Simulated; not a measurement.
## From PBE to G0W0: ZrBrN (layers cut from the bulk crystal)

Aim: the quasiparticle gap of ZrBrN (layers cut from the bulk crystal), starting from PBE.

Method: PBE, then G0W0 on it, plane waves, PAW.

## (1) The starting structure

The cell holds 6 atoms: 2 Br, 2 Zr and 2 N. Cell: a = 3.654 Å, b = 3.654 Å, c = 40.300 Å, α = 90.0°, β = 90.0°, γ = 120.0°. It derives from ZrBrN. Vacuum lies along c.

The start is a generated structure, not a measured one. At the settings of the band run the largest force is still 0.12 eV/Å. The default PAW set here is soft_2. Its files were made with PBE. The Coulomb interaction is cut off across the vacuum.

## (2) Relaxing the structure

The structure is relaxed first.

This step: DFT, PBE-D3(BJ), plane waves, PAW.

The input, input.yaml:

```yaml
crystal:
  lattice:
    - [3.6541220037, 0.0, 0.0]
    - [-1.827061002, 3.1645624838, 0.0]
    - [0.0, 0.0, 40.3]
  atoms:
    - { symbol: Br, position: [0.60763019, 0.39236981, 0.4186702427] }
    - { symbol: Zr, position: [0.94096353, 0.05903647, 0.4677814629] }
    - { symbol: "N", position: [0.27429686, 0.72570314, 0.478549648] }
    - { symbol: "N", position: [0.94096353, 0.05903647, 0.521450352] }
    - { symbol: Zr, position: [0.27429686, 0.72570314, 0.5322185371] }
    - { symbol: Br, position: [0.60763019, 0.39236981, 0.5813297573] }
  periodic: [true, true, false]
kpoints:
  mp_grid: { grid: [6, 6, 1] }
hamiltonian:
  xc: pbe
  dispersion: d3bj
scf:
  occupations: { method: fermi_dirac, width: 0.02 }
relax:
  f_tol: 0.01
  max_steps: 100
  cell: {}
output:
  write_density: true
  write_potential: true
  elf: true
  volumetric_format: npy
```

Command:

```bash
$ dft run input.yaml --threads 4 --pin off --max-ram 17510MiB --backend cpu --events-out ev --progress --plain --runs-dir out
```

Numbers of over 12 decimals in the logs are rounded to 6 here.

Log:

```text
Engine: dft, aarch64-unknown-linux-gnu
Pseudopotentials: kind: paw
Pseudopotential: Br, paw, valence charge 7, recommended cutoff 420 eV (normal), Br.paw
Pseudopotential: Zr, paw, valence charge 12, recommended cutoff 420 eV (normal), Zr.paw
Pseudopotential: N, paw, valence charge 5, recommended cutoff 420 eV (normal), N.paw
Functional definition: PBE
  parameter kappa = 0.804
  parameter beta = 0.066725
  exchange = pbe_x(kappa = kappa, mu = beta*pi^2/3)
  correlation = pbe_c(beta = beta)
Crystal: 6 atoms, lattice volume = 466.017 Å³
Basis set: ecut = 420 eV, 8979 PW (Γ), exchange–correlation on 50×50×540 points (8 copies of the dense FFT grid, shifted against one another)
Bands: 30, of which v1, the nominal top of the filled ones, is band 24 counted from 1 (23 counted from 0)
Symmetry: 12 space group operations
Space group: P-3m1 (ITA 164), of the structure as read, at distance tolerance 7.8e-5 Å
k-points: 7 of 36
Non-local potential: Br, projectors of the file, l = 0: 2, l = 1: 2, l = 2: 2
Non-local potential: Zr, projectors of the file, l = 0: 3, l = 1: 2, l = 2: 2, l = 3: 2
Non-local potential: N, projectors of the file, l = 0: 2, l = 1: 2, l = 2: 1
PAW form: soft (Blöchl's): semilocal exchange-correlation on the pseudo side does not see the compensation charge
PAW one-centre angular grid: Br, 110 points (default); XC on 64 Gauss nodes
PAW one-centre angular grid: Zr, 590 points (default); XC on 64 Gauss nodes
PAW one-centre angular grid: N, 110 points (default); XC on 64 Gauss nodes
Initial density: superposition of atomic densities (neutral atoms: chi_scale 0, normalization atom), corrected by the library's trained network
Initial wavefunctions: pseudopotential atomic-orbital guess
Functional: x = pbe(κ = 0.804, μ = 0.219515), c = pbe(β = 0.066725)
SCF iter   1: F=—  HF=-14713.570105 eV  |F-HF|=—  |Δ(HF+E_count)|=         —  Δρ=1.58e-3  dr2=1.11e-2  ethr=1.77e-3  ⟨swp⟩=14.1  Hψ=1557  notcnv=0
preconditioner: auto → Resta (q_TF=auto, 1.868 Å⁻¹)  ε∞=2.1  [insulator: Δε(μ)=1.666 eV  Ē_g=9.074 eV  σ=0.020 eV  W_gap=1.00  n_scr=22 (ndim 8)  ℏωp=9.7 eV  f_vac=0.744  D(μ)=0.00/eV (n_scr^D=0)  ε∞_Penn≈2.1  vacuum switching on, ρ_ref=6.0e-3 e/Å³]
SCF iter   2: F=—  HF=-14713.572781 eV  |F-HF|=—  |Δ(HF+E_count)|=   2.68e-3  Δρ=9.03e-4  dr2=2.77e-3  ethr=2.30e-5  ⟨swp⟩=4.6  Hψ=641  notcnv=0  defer=12
SCF iter   3: F=—  HF=-14713.573543 eV  |F-HF|=—  |Δ(HF+E_count)|=   7.62e-4  Δρ=4.86e-4  dr2=6.71e-4  ethr=5.77e-6  ⟨swp⟩=2.7  Hψ=386  notcnv=0  defer=12
SCF iter   4: F=—  HF=-14713.574305 eV  |F-HF|=—  |Δ(HF+E_count)|=   7.62e-4  Δρ=2.17e-4  dr2=3.07e-4  ethr=1.40e-6  ⟨swp⟩=3.0  Hψ=403  notcnv=0  defer=12
SCF iter   5: F=—  HF=-14713.574621 eV  |F-HF|=—  |Δ(HF+E_count)|=   3.16e-4  Δρ=5.28e-5  dr2=9.55e-6  ethr=6.39e-7  ⟨swp⟩=3.3  Hψ=366  notcnv=0  defer=12
SCF iter   6: F=—  HF=-14713.574725 eV  |F-HF|=—  |Δ(HF+E_count)|=   1.04e-4  Δρ=1.58e-5  dr2=9.89e-7  ethr=1.99e-8  ⟨swp⟩=3.3  Hψ=479  notcnv=0  defer=12
SCF iter   7: F=-14713.574726 eV  HF=-14713.574725 eV  |F-HF|=2.22e-7  |Δ(HF+E_count)|=   7.83e-7  Δρ=3.14e-6  dr2=7.83e-8  ethr=2.08e-10  ⟨swp⟩=13.9  Hψ=2452  notcnv=0
SCF 1 converged in 7 iterations: F = -14713.574726 eV  dr2 = 7.83e-8
  greatest PAW one-centre occupation: 0.995 electrons in one spin orbital (limit 2), on the Zr atom at site 4 (counted from 0), in its partial waves of l = 0
relax step   1: F+E_penalty+E_count = -14713.57472561 eV  Δ(F+E_penalty+E_count) = +0.000e0 eV  max|allowed force component| = 1.231e-1 eV/Å  Δτ_max = 0.0000 Å  P = -1.432 N/m  Ω = 466.017 Å³  fix = [c, alpha, beta]  reactions: c -0.000 N/m  (7 SCF iters, dr2 threshold 1.00e-7 eV, accepted)
[...]
relax step   2: F+E_penalty+E_count = -14713.58043467 eV  Δ(F+E_penalty+E_count) = -5.709e-3 eV  max|allowed force component| = 1.026e-1 eV/Å  Δτ_max = 0.0059 Å  P = +0.044 N/m  Ω = 461.895 Å³  energy of the carried Pulay correction = +1.059e-3 eV  fix = [c, alpha, beta]  reactions: c +0.000 N/m  (6 SCF iters, dr2 threshold 6.00e-7 eV, accepted)
[...]
relax step   3: F+E_penalty+E_count = -14713.58109652 eV  Δ(F+E_penalty+E_count) = -6.618e-4 eV  max|allowed force component| = 5.761e-2 eV/Å  Δτ_max = 0.0068 Å  P = +0.005 N/m  Ω = 461.255 Å³  energy of the carried Pulay correction = +1.224e-3 eV  fix = [c, alpha, beta]  reactions: c +0.000 N/m  (5 SCF iters, dr2 threshold 6.00e-7 eV, accepted)
[...]
relax step   4: F+E_penalty+E_count = -14713.58132643 eV  Δ(F+E_penalty+E_count) = -2.299e-4 eV  max|allowed force component| = 2.273e-2 eV/Å  Δτ_max = 0.0024 Å  P = +0.007 N/m  Ω = 461.101 Å³  energy of the carried Pulay correction = +1.264e-3 eV  fix = [c, alpha, beta]  reactions: c +0.000 N/m  (5 SCF iters, dr2 threshold 2.07e-7 eV, accepted)
[...]
relax step   5: F+E_penalty+E_count = -14713.58135166 eV  Δ(F+E_penalty+E_count) = -2.523e-5 eV  max|allowed force component| = 2.330e-3 eV/Å  Δτ_max = 0.0014 Å  P = +0.003 N/m  Ω = 461.125 Å³  energy of the carried Pulay correction = +1.257e-3 eV  fix = [c, alpha, beta]  reactions: c +0.000 N/m  (5 SCF iters, dr2 threshold 3.23e-8 eV, accepted)
[...]
relax step   6: F+E_penalty+E_count = -14713.58018986 eV  Δ(F+E_penalty+E_count) = +1.162e-3 eV  max|allowed force component| = 2.261e-3 eV/Å  Δτ_max = 0.0000 Å  P = -0.012 N/m  Ω = 461.125 Å³  fix = [c, alpha, beta]  reactions: c -0.000 N/m  stress off target by 1.23e-2 N/m on what of the cell is left free  SCF on the basis re-selected at this cell (its energy is not comparable with the rows above)  (7 SCF iters)
basis re-selected at this cell: Δ(F+E_penalty+E_count) = +1.162e-3 eV, ΔP = -0.015 N/m vs the last step (what re-selecting the basis moved, of the pressure what is left beyond the Pulay correction that the steps carried, after the strain that the cell walked since its last selection, with what the two solves' SCF thresholds leave and, on support functions, any second-order correction that the steps lacked; it is no m [...]
SCF converged after 7 iterations
Free energy (F): -14713.580190 eV
Harris-Foulkes:  -14713.580190 eV  (|F-HF|=1.75e-10)
Internal energy: -14713.580190 eV  (E = F + TS)
E sigma→0 (E₀):  -14713.580190 eV
Fermi energy:    -5.462458 eV
--- Per-component energies (eV) ---
  E_band       = -976.656417
  E_kinetic    = 1199.171939
  E_local      = -141825.570017  (includes V_loc(G=0)·N_el)
  E_nonlocal   = 386.878579
  E_hartree    = 70114.559059
  E_xc         = -976.316550
  E_vxc        = -746.771180  (∫ρ·V_xc dr)
  E_paw        = -10653.916520  (= ΣΔE_a)
  E_vpaw       = -219.483937  (= ΣTr[D̂ρ^β])
  E_aug_tail   = 0.000248  (compensation charges beyond the density's cutoff)
  E_ewald      = 67043.249863
  E_disp       = -1.636789  (pairwise vdW)
  E_smearing   = -0.000000  (= −TS)
  E_closure    = 0.000000  (closes the sum)
  Σ components = -14713.580190   (vs F -14713.580190, Δ=0.00e0)
--- Forces (eV/Å), atoms counted from 1 ---
  atom   1  Br    -0.00000000     0.00000000    -0.00206273
  atom   2  Zr    -0.00000000     0.00000000     0.00226113
  atom   3  N      0.00000000    -0.00000000    -0.00021835
  atom   4  N     -0.00000000     0.00000000     0.00021835
  atom   5  Zr     0.00000000    -0.00000000    -0.00226113
  atom   6  Br     0.00000000    -0.00000000     0.00206273
  max |Σ_I F_I| component: 3.70e-17 eV/Å
--- 2D stress c σ (N/m, compression-positive) ---
       -0.012288      -0.000000       0.000000
       -0.000000      -0.012288      -0.000000
        0.000000      -0.000000      -0.000000
  P = ½ c Tr σ = -0.0123 N/m
--- Band table (eV; the first three rows and the last of 7) ---
  k-point 0: bands = [... 20 lower, -6.8899, -6.7751, -6.7751, -6.3026, -3.5774, -3.5774, -2.8941, -2.5288, ... 2 higher]
  k-point 1: bands = [... 20 lower, -7.7305, -7.2480, -6.9904, -6.4274, -3.3891, -3.2846, -2.7624, -2.3378, ... 2 higher]
  k-point 2: bands = [... 20 lower, -7.8171, -7.7350, -7.3519, -6.9259, -3.1048, -2.8059, -2.3857, -2.0417, ... 2 higher]
  k-point 6: bands = [... 20 lower, -8.4933, -7.7454, -7.7454, -6.6577, -4.6087, -3.5022, -1.8594, -1.8594, ... 2 higher]
--- Relaxed structure (5 steps of the walk, 5 accepted, 1 SCFs on fresh bases) ---
  F+E_penalty+E_count = -14713.58018986 eV   max|allowed force component| = 2.261e-3 eV/Å   (the final SCF, on the basis selected at the relaxed cell)
  cell:  # Å, volume = 461.1247 Å³
    - [3.634891, 8.614685262735915e-11, 0]
    - [-1.817445, 3.147908, 0]
    - [0, 0, 40.3]
  atoms:
    - { symbol: Br, position: [0.607630, 0.392370, 0.418524] }
    - { symbol: Zr, position: [0.940964, 0.059036, 0.467758] }
    - { symbol: N, position: [0.274297, 0.725703, 0.478489] }
    - { symbol: N, position: [0.940964, 0.059036, 0.521511] }
    - { symbol: Zr, position: [0.274297, 0.725703, 0.532242] }
    - { symbol: Br, position: [0.607630, 0.392370, 0.581476] }
```

Run time: 14 s. Hardware: 4 threads of Arm Neoverse V1, shared host; peak memory 0.86 GiB.

Relaxation path:

| step | energy less that of the first step (eV) | largest force component (eV/Å) | volume (Å³) |
| --- | --- | --- | --- |
| 1 | 0.0000 | 0.1231 | 466.02 |
| 2 | -0.0057 | 0.1026 | 461.90 |
| 3 | -0.0064 | 0.0576 | 461.25 |
| 4 | -0.0066 | 0.0227 | 461.10 |
| 5 | -0.0066 | 0.0023 | 461.12 |
| 6* | -0.0055 | 0.0023 | 461.12 |

Relaxation steps marked * repeat the geometry before them on a plane-wave basis chosen anew for their cell, so energy and pressure can jump there.

The run keeps the 12 symmetry operations that it works with, so distortions that break them were not tested.

| cell as run | before | after | change |
| --- | --- | --- | --- |
| a (Å) | 3.654 | 3.635 | -0.5 % |
| b (Å) | 3.654 | 3.635 | -0.5 % |

The relaxed structure:

```cif
data_structure
_symmetry_space_group_name_H-M 'P 1'
_symmetry_Int_Tables_number 1
_cell_length_a 3.6349
_cell_length_b 3.6349
_cell_length_c 40.3000
_cell_angle_alpha 90.000
_cell_angle_beta 90.000
_cell_angle_gamma 120.000
_cell_volume 461.12
loop_
_atom_site_label
_atom_site_type_symbol
_atom_site_fract_x
_atom_site_fract_y
_atom_site_fract_z
_atom_site_occupancy
Br1 Br 0.60763 0.39237 0.41852 1
Zr2 Zr 0.94096 0.05904 0.46776 1
N3 N 0.27430 0.72570 0.47849 1
N4 N 0.94096 0.05904 0.52151 1
Zr5 Zr 0.27430 0.72570 0.53224 1
Br6 Br 0.60763 0.39237 0.58148 1
```

## (3) Bands along the symmetry lines

Levels along a band path and on the mesh show where this functional puts the band edges.

This step: DFT, PBE, plane waves, PAW.

The cell differs from the one that the last finished run ended in (c 40.300 → 36.300 Å).

The input, input.yaml:

```yaml
crystal:
  lattice:
    - [3.6348908642, 1.0e-10, 0.0]
    - [-1.8174454322, 3.1479078283, 0.0]
    - [0.0, 0.0, 36.3]
  atoms:
    - { symbol: Br, position: [0.6076301933, 0.3923698067, 0.4095455104] }
    - { symbol: Zr, position: [0.9409635267, 0.0590364733, 0.4642049077] }
    - { symbol: "N", position: [0.27429686, 0.72570314, 0.4761187423] }
    - { symbol: "N", position: [0.9409635267, 0.0590364733, 0.5238812577] }
    - { symbol: Zr, position: [0.27429686, 0.72570314, 0.5357950923] }
    - { symbol: Br, position: [0.6076301933, 0.3923698067, 0.5904544896] }
  periodic: [true, true, false]
kpoints:
  mp_grid: { grid: [6, 6, 1] }
  band_path:
    path:
      - [0, 0, 0]
      - [0.5, 0, 0]
      - [0.3333333333333, 0.3333333333333, 0]
      - [0, 0, 0]
    npoints: 10
hamiltonian:
  xc: pbe
scf:
  occupations: { method: fermi_dirac, width: 0.02 }
  n_extra_bands: 6
output:
  eigenvalues: true
  forces: true
  stress: true
  write_density: true
  write_potential: true
  elf: true
  volumetric_format: npy
```

Log:

```text
[...]
Crystal: 6 atoms, lattice volume = 415.356 Å³
Basis set: ecut = 420 eV, 7993 PW (Γ), exchange–correlation on 50×50×486 points (8 copies of the dense FFT grid, shifted against one another)
Bands: 30, of which v1, the nominal top of the filled ones, is band 24 counted from 1 (23 counted from 0)
Symmetry: 12 space group operations
[...]
k-points: 7 of 36
[...]
SCF iter   1: F=—  HF=-14711.938044 eV  |F-HF|=—  |Δ(HF+E_count)|=         —  Δρ=1.61e-3  dr2=1.03e-2  ethr=1.77e-3  ⟨swp⟩=14.4  Hψ=1635  notcnv=0
[...]
SCF iter   7: F=-14711.943327 eV  HF=-14711.943327 eV  |F-HF|=2.34e-7  |Δ(HF+E_count)|=   4.33e-7  Δρ=3.17e-6  dr2=7.60e-8  ethr=2.08e-10  ⟨swp⟩=23.9  Hψ=2790  notcnv=0
SCF 1 converged in 7 iterations: F = -14711.943327 eV  dr2 = 7.60e-8
[...]
NSCF: frozen V_eff on 31 k-points
WARN: The input density's exchange-correlation potential varies sharply where the density is thin. Do not read a vacuum level from v_tot or v_xc, or from such a field of the output density. On a cell that repeats whose density bears no net charge and no dipole along the vacuum's axis use v_es (v_loc + v_h of the components); under efield.dipole_correction with no amplitude use v_es + v_field, which holds any external [...]
SCF converged after 7 iterations
Free energy (F): -14711.943327 eV
[...]
Internal energy: -14711.943327 eV  (E = F + TS)
E sigma→0 (E₀):  -14711.943327 eV
Fermi energy:    -5.462997 eV
[...]
--- Forces (eV/Å), atoms counted from 1 ---
  atom   1  Br    -0.00000000     0.00000000    -0.12233625
  atom   2  Zr    -0.00000000     0.00000000    -0.07787657
  atom   3  N      0.00000000    -0.00000000    -0.01931339
  atom   4  N     -0.00000000     0.00000000     0.01931339
  atom   5  Zr     0.00000000    -0.00000000     0.07787657
  atom   6  Br     0.00000000    -0.00000000     0.12233625
  max |Σ_I F_I| component: 4.63e-17 eV/Å
--- 2D stress c σ (N/m, compression-positive) ---
        2.399722       0.000000       0.000000
       -0.000000       2.399722       0.000000
        0.000000       0.000000       0.000000
  P = ½ c Tr σ = 2.3997 N/m
--- Band table (eV; the first three rows and the last of 7) ---
  k-point 0: bands = [... 20 lower, -6.8903, -6.7755, -6.7755, -6.3031, -3.5780, -3.5780, -2.8946, -2.5294, ... 2 higher]
  k-point 1: bands = [... 20 lower, -7.7309, -7.2485, -6.9909, -6.4280, -3.3897, -3.2852, -2.7630, -2.3384, ... 2 higher]
  k-point 2: bands = [... 20 lower, -7.8176, -7.7355, -7.3524, -6.9264, -3.1053, -2.8065, -2.3862, -2.0423, ... 2 higher]
  k-point 6: bands = [... 20 lower, -8.4939, -7.7460, -7.7460, -6.6584, -4.6092, -3.5028, -1.8599, -1.8599, ... 2 higher]
```

Elapsed: 5.1 s, on 4 threads; peak memory 0.79 GiB; 19 s of CPU time.

Reading the cycles: dr2 is the Hartree energy of the density residual (eV), the measure of convergence; HF is the Harris–Foulkes estimate of the energy, which meets the free energy F at convergence.

Numbers from this step:

* filled bands: 24
* gap: 1.660 eV
* valence top at: k = (0.033, 0.033, 0.000)
* conduction bottom at: K
* least direct gap: 2.049 eV
* cell height: 36.3 Å
* thickness between outer atoms: 6.567 Å
* ionisation potential (top face): 6.269 eV
* electron affinity (top face): 4.609 eV

Over mesh and path the gap is 1.660 eV, from k = (0.033, 0.033, 0.000) to k = (0.333, 0.333, 0.000). The least direct gap found is 2.049 eV, at k = (0.333, 0.333, 0.000). On the 6×6×1 mesh alone the same run gives 1.694 eV, so that mesh misses an edge of PBE: 1.694 − 1.660 = +0.034 eV. The program's warnings for this run: xc potential rough in thin density.

The electronic bands at the labelled points (eV, zero at the top of the highest nominally filled band):

| point | band 21 | band 22 | band 23 | band 24 | band 25 | band 26 | band 27 | band 28 |
| --- | --- | --- | --- | --- | --- | --- | --- | --- |
| Γ | -0.62 | -0.51 | -0.51 | -0.03 | 2.69 | 2.69 | 3.37 | 3.74 |
| halfway | -1.68 | -1.25 | -0.93 | -0.43 | 3.02 | 3.21 | 3.78 | 4.09 |
| M | -1.54 | -1.22 | -0.99 | -0.85 | 3.15 | 3.34 | 3.73 | 4.41 |
| halfway | -1.89 | -1.43 | -1.02 | -0.62 | 2.14 | 3.20 | 4.21 | 4.31 |
| K | -2.22 | -1.48 | -1.48 | -0.39 | 1.66 | 2.77 | 4.41 | 4.41 |
| halfway | -1.68 | -1.48 | -1.18 | -0.46 | 2.89 | 3.50 | 3.94 | 3.97 |
| Γ | -0.62 | -0.51 | -0.51 | -0.03 | 2.69 | 2.69 | 3.37 | 3.74 |

ELF in the ca plane at fractional y = 0.059, with atoms of Zr and N within 0.2 Å of it. It is the smooth field of the valence electrons, not physical close to the nuclei.

Ten even steps from '0' (0.00) to '9' (0.85), each cell a mean:
```
00000000000000000016933856934883000000000000
00000000000000011114888735988962011100000000
00000000000012456531355212677521245542100000
00000000000125788852113331122111589875310000
00000000000146899963136752002212799997420000
00000000000136899862135652002212699987410000
00000000000024678741122211343211478764200000
00000000000001234312587413788741123321000000
00000000000000000015967845967972000000000000
```
Columns run along c (16.0 Å, from fractional 0.25 to 0.69 of the cell), rows up along a (3.6 Å). Atoms in or near the plane, at fractional coordinates: Zr at (0.46, 0.94), N at (0.52, 0.94).

Valence density in the ca plane at fractional y = 0.059, with atoms of Zr and N within 0.2 Å of it. It is the smooth field of the valence electrons, not physical close to the nuclei.

Ten steps, logarithmic in the rise over the least value, from '0' (0.0 e/Å³) to '9' (3.9 e/Å³), each cell a mean:
```
00000000000000011237999976899853111100000000
00000000000000122235899865788743222110000000
00000000000001233334577544566543333321000000
00000000000012344443344433344433444432100000
00000000000012355543344443334544455542100000
00000000000012345543344443334444455542100000
00000000000001234433455433445433344432000000
00000000000001123334788644677642222211000000
00000000000000112236999966899753111110000000
```
Columns run along c (16.0 Å, from fractional 0.25 to 0.69 of the cell), rows up along a (3.6 Å). Atoms in or near the plane, at fractional coordinates: Zr at (0.46, 0.94), N at (0.52, 0.94).

[end of part 1 of 2]

[Paths, hosts, dates, memory and timing lines, banners, echoed tables and standing remarks are left out of the program output.]

[Logs are printed without paths, hosts, clocks, repeated set-up lines and the standing remarks that a program may print on its own settings, such as how far it seeks lower states.]

[Runs of the session that timed out or met a known fault of the program may be left out.]

[Cells called generated may have been cut or substituted from an entry of the Crystallography Open Database or the Materials Project.]

[Hosts, paths, dates, database ids (printed as entryN), source tags and the programs' standing remarks are cut or masked in the printed files.]
